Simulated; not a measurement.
# Charge state +1 of W_Na in Na2WO4 (Fd-3m), part 2 of 2

Wanted: the geometry of W_Na at charge +1 in Na2WO4 (Fd-3m), and the states that it brings. We take a cell of 56 host atoms with 1 Na taken out and 1 W put in.

Plane-wave PAW DFT, PBEsol; relaxation and single points of a defect supercell at fixed charge in a uniform background.

So far: The starting structure; Geometry, PBEsol.

## 3. Single point on the relaxed structure

Level of this step: plane-wave PAW DFT, PBEsol; single point of a charged defect supercell on the structure relaxed with PBEsol.

Defect states can disperse in a cell of this size, so the energy is taken again at a 2×2×2 shifted mesh, on the relaxed structure. This run also reports how far each state near the gap is spread.

The sampling is now a 2×2×2 shifted mesh.

qp1.point/input.yaml

```yaml
crystal:
  checkpoint: "../qp1.relax_smeared.run"
  host: checkpoint
total_charge: 1
basis:
  ecutwfc: 420
  xc_grid: 2
hamiltonian:
  xc: pbesol
kpoints:
  mp_grid: { grid: [2, 2, 2], shift: [0.5, 0.5, 0.5] }
scf:
  occupations: { method: fermi_dirac, width: 0.01 }
  max_iter: 60
output:
  forces: true
  eigenvalues: true
  charged_corrections:
    epsilon: 2.87
    static_epsilon: 6.09
    defect_position: [0.875, 0.375, 0.625]
  eigenstates: { localisation: true }
  populations: true
  band_densities: [{ bands: [v1, v1] }, { bands: [c1, c1] }]
  write_density: true
  write_potential: true
  volumetric_format: npy
  elf: true
checkpoint:
  read: "../qp1.relax_smeared.run"
  write: "../qp1.point.run"
  compress: false
  write_wavefunctions: false
  write_every: 100000
```

Run with:

```sh
dft run input.yaml --threads 4 --pin off --max-ram 7536MiB --backend cpu --events-out ev --progress --plain --runs-dir out
```

Numbers of over 12 decimals in the logs are rounded to 6 here.

Log:

```text
[...]
crystal.checkpoint: the structure is that of <dir>, a `relax` run, at its step 6: its result, under pbesol at a charge of 1 e; 56 atoms read, 0 with a starting moment; crystal.structure_sha256 for this input is
[...]
Crystal: 56 atoms, lattice volume = 755.835 Å³
Basis set: ecut = 420 eV, 14771 PW (Γ), exchange–correlation on 128×128×128 points (8 copies of the dense FFT grid, shifted against one another)
Bands: 282, of which v1, the nominal top of the filled ones, is band 226 counted from 1 (225 counted from 0)
Symmetry: 1 space group operations
[...]
k-points: 4 of 8 (time reversal used)
[...]
Stability of the state it starts from, as read at its close in the unpolarized treatment: not read negative (Ritz values of 1 − χ₀K, real part plus size of imaginary part, from 1.1 to 1.3, by its mixing steps under no symmetry)
[...]
SCF iter  32: F=-132435.894070 eV  HF=-132435.894070 eV  |F-HF|=1.88e-8  |Δ(HF+E_count)|=   1.41e-8  Δρ=2.30e-6  dr2=3.88e-8  ethr=2.21e-11  ⟨swp⟩=7.0  Hψ=5679  notcnv=0
SCF 1 converged in 32 iterations: F = -132435.894070 eV  dr2 = 3.88e-8
[...]
SCF converged after 32 iterations
Free energy (F): -132435.894070 eV
[...]
Internal energy: -132435.865964 eV  (E = F + TS)
E sigma→0 (E₀):  -132435.880017 eV
Entropy (-TS):   -0.028106 eV (-0.502 meV/atom)
Fermi energy:    8.595998 eV
[...]
--- Forces (eV/Å), atoms counted from 1 ---
  atom   1  Na     0.00140902     0.00172417     0.00242831
  atom   2  Na    -0.00160594    -0.00265983     0.00145806
  [... 5 atoms left out ...]
  atom   8  Na     0.00041888    -0.00174716     0.00065998
  [... 2 atoms left out ...]
  atom  11  W      0.00390011    -0.00110190     0.00179774
  [... 2 atoms left out ...]
  atom  14  Na     0.00042741    -0.00131301     0.00007118
  [... 13 atoms left out ...]
  atom  28  O     -0.00077334    -0.00020769     0.00238854
  atom  29  O      0.01043779     0.00733763     0.00310354
  [... 9 atoms left out ...]
  atom  39  O      0.00412355     0.00704063     0.02425647
  [... 3 atoms left out ...]
  atom  43  O      0.00123158    -0.00145308    -0.00554636
  [... 3 atoms left out ...]
  atom  47  O     -0.01663233     0.00338922    -0.00412384
  [... 7 atoms left out ...]
  atom  55  O     -0.00703372    -0.01106090    -0.02969108
  [... 1 atom left out ...]
  max |Σ_I F_I| component: 1.30e-5 eV/Å
--- Charged-cell corrections in eV (Makov–Payne, q = +1.000 e, ε = 2.870 of the electrons, 6.090 with the ions) ---
[...]
E_corr1          = +0.781392  (monopole, q²α_M/2εL)
  F Makov-Payne    = n/a  (the rows are of the electrons' constant alone; dft place-levels tells what screens the charge)
[...]
--- Band table (eV) ---
[...]
[... further k-points left out ...]
--- Löwdin populations: 56 sites ---
  site symbol       q [e]
     0     Na      8.2579
     1     Na      8.2641
  [... 5 atoms left out ...]
     7     Na      8.2579
  [... 2 atoms left out ...]
    10      W     13.0006
  [... 2 atoms left out ...]
    13     Na      8.2577
  [... 13 atoms left out ...]
    27      O      6.6825
    28      O      6.6821
  [... 9 atoms left out ...]
    38      O      6.6821
  [... 3 atoms left out ...]
    42      O      6.6826
  [... 3 atoms left out ...]
    46      O      6.6822
  [... 7 atoms left out ...]
    54      O      6.6823
  [... 1 atom left out ...]
  spilling = 0.004593 (of n_electrons = 452.000000)
--- Band densities, each state counted as filled ---
  window                                       electrons  max residual (eV)  cut levels
  bands: [v1, v1]                               2.000000             2.6e-9           1
  bands: [c1, c1]                               2.000000             7.0e-9           1
```

Wall time 1.9 min (4 threads of Arm Neoverse V2, shared host); peak memory 3.9 GiB; 7.3 min of CPU time.

Under PBEsol at a 2×2×2 shifted mesh the largest force component on this structure is 0.03 eV/Å.

States next to the filling edge at the first k-point, on the run's own zero (eigenstates.tsv). The participation number counts the atoms that a state is spread over, of 56; bands count from 0.

```csv
spin,band,energy (eV),occupation,participation,largest share on,share
both,221,4.693,2.00,17.2,O48,0.09
both,222,4.699,2.00,15.3,O54,0.10
both,223,4.704,2.00,19.9,O54,0.09
both,224,8.553,1.97,3.7,W11,0.51
both,225,8.592,1.20,4.7,W11,0.44
both,226,8.601,0.74,4.6,W11,0.45
both,227,9.675,0.00,13.6,W24,0.14
both,228,9.678,0.00,14.2,W22,0.14
both,229,9.732,0.00,23.8,W19,0.08
both,230,9.828,0.00,14.2,W24,0.15
both,231,9.829,0.00,12.1,W22,0.18
```

Löwdin populations of the atoms near the centre, and their excess over far atoms of the same element, which can also hold differences between inequivalent host sites (the log counts sites from 0):

```csv
atom,distance from the centre (Å),electrons,excess
W11,0.00,13.001,0.749
O29,2.08,6.682,-0.041
O43,2.09,6.683,-0.040
O47,2.09,6.682,-0.040
O39,2.09,6.682,-0.041
O28,2.09,6.682,-0.040
O55,2.09,6.682,-0.040
Na1,3.25,8.258,-0.004
```

Valence density in the ac plane at fractional y = 0.375, through the centre, with atoms of Na and W and O within 0.45 Å of it. It is the smooth field of the valence electrons, not physical close to the nuclei.

Values in e/Å³, 13 rows by 16 columns, each cell a mean:
```
 0  0  0  0  0  1  1  0  0  1  2  0  0  0  1  0
 0  0  0  0  1  5  4  0  0  8 12  1  0  2  5  2
 0  0  0  0  1  2  2  0  0  1  1  0  0  1  3  1
 0  1  1  0  0  0  0  0  0  0  0  0  0  1  1  1
 1  5  3  0  0  0  0  0  0  1  4  2  1  4  5  2
 0  1  1  0  0  0  0  0  0  1  4  2  1  3  3  1
 0  0  0  0  0  0  1  1  0  0  0  0  0  1  1  0
 0  4  8  1  0  2  5  2  0  0  0  0  1  4  3  0
 0  5  8  1  0  1  3  1  0  0  0  0  1  2  2  0
 0  0  0  0  0  0  0  0  0  0  0  0  0  0  0  0
 0  1  1  0  0  3  5  0  0  2  4  2  0  0  0  0
 1  5  4  0  0  7 11  1  0  2  4  1  0  0  0  0
 1  1  1  0  0  0  1  0  0  0  0  0  0  0  0  0
```
Columns run along a (9.1 Å), rows up along c (9.1 Å). Atoms in or near the plane, at fractional coordinates: Na at (0.13, 0.37), Na at (0.62, 0.88), Na at (0.37, 0.13), W at (0.87, 0.63), O at (0.10, 0.64), O at (0.64, 0.15), O at (0.35, 0.86), O at (0.86, 0.40), O at (0.11, 0.11), O at (0.65, 0.61), O at (0.39, 0.39), O at (0.89, 0.85).

Electrostatic potential energy in the ac plane at fractional y = 0.375, through the centre, with atoms of Na and W and O within 0.45 Å of it. With pseudopotentials it is smooth inside the atoms' cores, unlike the true potential.

Ten even steps from '_' (-49 eV) to '@' (11 eV), each cell a mean:
```
%%%%@@@@@@@@@@@@@@@@@@@@@@@@@@%%%%%%@@@@@@@@@@@@%%%%
%%%%@@@@@@@@@@@@%%**%%@@@@@@%%==::==%%@@@@@@%%####%%
@@@@@@@@@@@@@@%%--..--%%@@@@**..__..##@@@@%%==::--%%
@@@@@@@@@@@@@@##::__--##@@@@##::__--##@@@@%%--..--##
@@@@@@@@@@%%%%%%++==**@@@@@@%%##**##@@@@@@@@++==++@@
@@@@@@@@%%%%%%%%%%@@@@@@@@@@@@@@@@@@@@@@@@@@%%##%%@@
@@@@####%%%%%%%%@@@@@@@@@@@@@@@@@@@@@@@@%%**====**%%
%%++::::**%%%%%%@@@@@@@@@@@@@@@@####%%%%**::____::**
%%==....++@@@@@@@@@@@@@@@@@@@@**--::++%%++________==
%%##====%%@@@@@@@@@@@@@@@@@@@@++::..==%%++..____..++
@@@@@@@@@@@@@@@@@@@@@@@@%%%%%%##++==##@@##==::::==##
@@@@@@@@@@@@@@@@@@@@@@@@%%##%%%%@@@@@@@@@@%%####%%@@
@@@@%%%%%%@@@@@@@@%%####%%%%%%%%@@@@@@@@@@%%**##@@@@
@@%%++--++%%@@@@%%==::--##%%@@@@@@@@@@@@%%--::--%%@@
@@##..__..**@@@@%%::__::##@@@@@@@@@@@@@@%%--..--##@@
@@##::__::##@@@@@@++==++@@@@@@@@@@@@@@@@%%**==**@@@@
@@%%##**##%%@@@@@@@@@@@@@@@@@@@@@@@@%%%%%%%%%%@@@@@@
@@@@@@@@@@@@@@@@@@@@@@@@@@@@@@@@@@@@%%%%%%%%@@@@@@@@
@@@@@@@@@@@@@@@@@@%%%%@@@@@@@@@@##**%%%%%%%%@@@@@@@@
@@@@####@@@@@@@@##----**@@@@@@**::::++%%@@@@@@@@@@@@
@@**::::++@@@@%%==____--%%@@@@++....++@@@@@@@@@@@@@@
@@++....==@@@@%%++____++%%@@@@##====##@@@@@@@@@@@@@@
%%##====##@@@@@@%%****%%@@@@@@@@@@@@@@@@@@@@@@@@@@%%
%%%%%%@@@@@@@@@@@@@@@@@@@@@@@@@@@@@@@@@@@@@@@@@@%%%%
```
Columns run along a (9.1 Å; values clipped at the 3rd and 97th percentile), rows up along c (9.1 Å). Atoms in or near the plane, at fractional coordinates: Na at (0.13, 0.37), Na at (0.62, 0.88), Na at (0.37, 0.13), W at (0.87, 0.63), O at (0.10, 0.64), O at (0.64, 0.15), O at (0.35, 0.86), O at (0.86, 0.40), O at (0.11, 0.11), O at (0.65, 0.61), O at (0.39, 0.39), O at (0.89, 0.85).

ELF in the ac plane at fractional y = 0.375, through the centre, with atoms of Na and W and O within 0.45 Å of it. It is the smooth field of the valence electrons, not physical close to the nuclei.

Values, 13 rows by 16 columns, each cell a mean:
```
0.15 0.16 0.16 0.08 0.38 0.65 0.63 0.31 0.05 0.35 0.38 0.11 0.14 0.55 0.60 0.35
0.32 0.06 0.05 0.22 0.71 0.64 0.76 0.59 0.15 0.51 0.44 0.31 0.31 0.80 0.66 0.76
0.15 0.14 0.15 0.15 0.47 0.72 0.77 0.48 0.04 0.29 0.32 0.08 0.22 0.62 0.72 0.62
0.35 0.70 0.63 0.24 0.14 0.29 0.31 0.09 0.09 0.34 0.43 0.27 0.20 0.33 0.36 0.22
0.58 0.66 0.75 0.53 0.10 0.04 0.03 0.04 0.36 0.78 0.73 0.68 0.28 0.54 0.42 0.41
0.35 0.71 0.72 0.39 0.05 0.07 0.12 0.09 0.23 0.70 0.71 0.69 0.26 0.54 0.52 0.36
0.09 0.12 0.14 0.03 0.15 0.55 0.65 0.40 0.16 0.26 0.43 0.21 0.25 0.48 0.41 0.23
0.09 0.49 0.50 0.27 0.34 0.80 0.60 0.75 0.34 0.08 0.06 0.16 0.66 0.68 0.75 0.54
0.09 0.51 0.50 0.28 0.26 0.78 0.78 0.73 0.28 0.05 0.07 0.14 0.47 0.73 0.78 0.46
0.06 0.15 0.16 0.05 0.04 0.18 0.25 0.17 0.08 0.39 0.50 0.27 0.14 0.21 0.27 0.09
0.54 0.76 0.75 0.43 0.08 0.44 0.47 0.18 0.33 0.78 0.65 0.69 0.29 0.06 0.03 0.11
0.71 0.62 0.74 0.61 0.14 0.52 0.45 0.31 0.31 0.81 0.72 0.76 0.36 0.05 0.04 0.22
0.37 0.68 0.72 0.36 0.04 0.16 0.21 0.05 0.09 0.34 0.42 0.32 0.08 0.06 0.08 0.12
```
Columns run along a (9.1 Å), rows up along c (9.1 Å). Atoms in or near the plane, at fractional coordinates: Na at (0.13, 0.37), Na at (0.62, 0.88), Na at (0.37, 0.13), W at (0.87, 0.63), O at (0.10, 0.64), O at (0.64, 0.15), O at (0.35, 0.86), O at (0.86, 0.40), O at (0.11, 0.11), O at (0.65, 0.61), O at (0.39, 0.39), O at (0.89, 0.85).

## 4. Results

```yaml
charge: +1
total_moment: none, the run has no spin polarisation
energy_over_the_lowest_state_of_this_charge_uncorrected: 0.42 eV
energy_gained_in_the_first_finished_relaxation_of_this_state_as_set_up: 4.55 eV, from the randomly displaced start
largest_displacement_from_the_ideal_sites: 0.33 Å
neighbours_of_w11: O 2.08, O 2.08, O 2.09, O 2.09, O 2.09, O 2.09 Å
move_of_w11_off_its_site: 0.00 Å
states_at_the_filling_edge: filled in part
```

What this shows: At charge +1 the cell relaxes by 4.55 eV from its start (a figure that depends in part on that start) in its first finished relaxation; after the last one (PBEsol) atoms stand up to 0.33 Å from the ideal sites. Another run of this charge, with another spin or start, lies 0.42 eV lower under PBEsol at a 2×2×2 shifted mesh, so this is not the ground state. The energy fell by 4.545 eV from the randomly displaced start; against the sites as typed, O29 ends farthest off, by 0.33 Å, once the mean shift is taken out. Under PBEsol at a 2×2×2 shifted mesh, some levels at the filling edge are filled in part, under a smearing of 0.01 eV. Fixed occupations did not converge here, and a width of 0.01 eV did. What this leaves open: PBEsol makes the gap too small and tends to spread out bound carriers; spin–orbit coupling, which can matter with heavy atoms, is left out.

[Logs are printed without paths, hosts, clocks, repeated set-up lines and the standing remarks that a program may print on its own settings, such as how far it seeks lower states.]

[Hosts, paths, dates, database ids (printed as entryN), source tags and the programs' standing remarks are cut or masked in the printed files.]

[A defect's name tells the site on which it was built; relaxed atoms can leave that site.]

[For some hosts the program warned that the k-mesh of the response run may be too coarse for force constants and the static dielectric constant; such warnings are not shown here.]
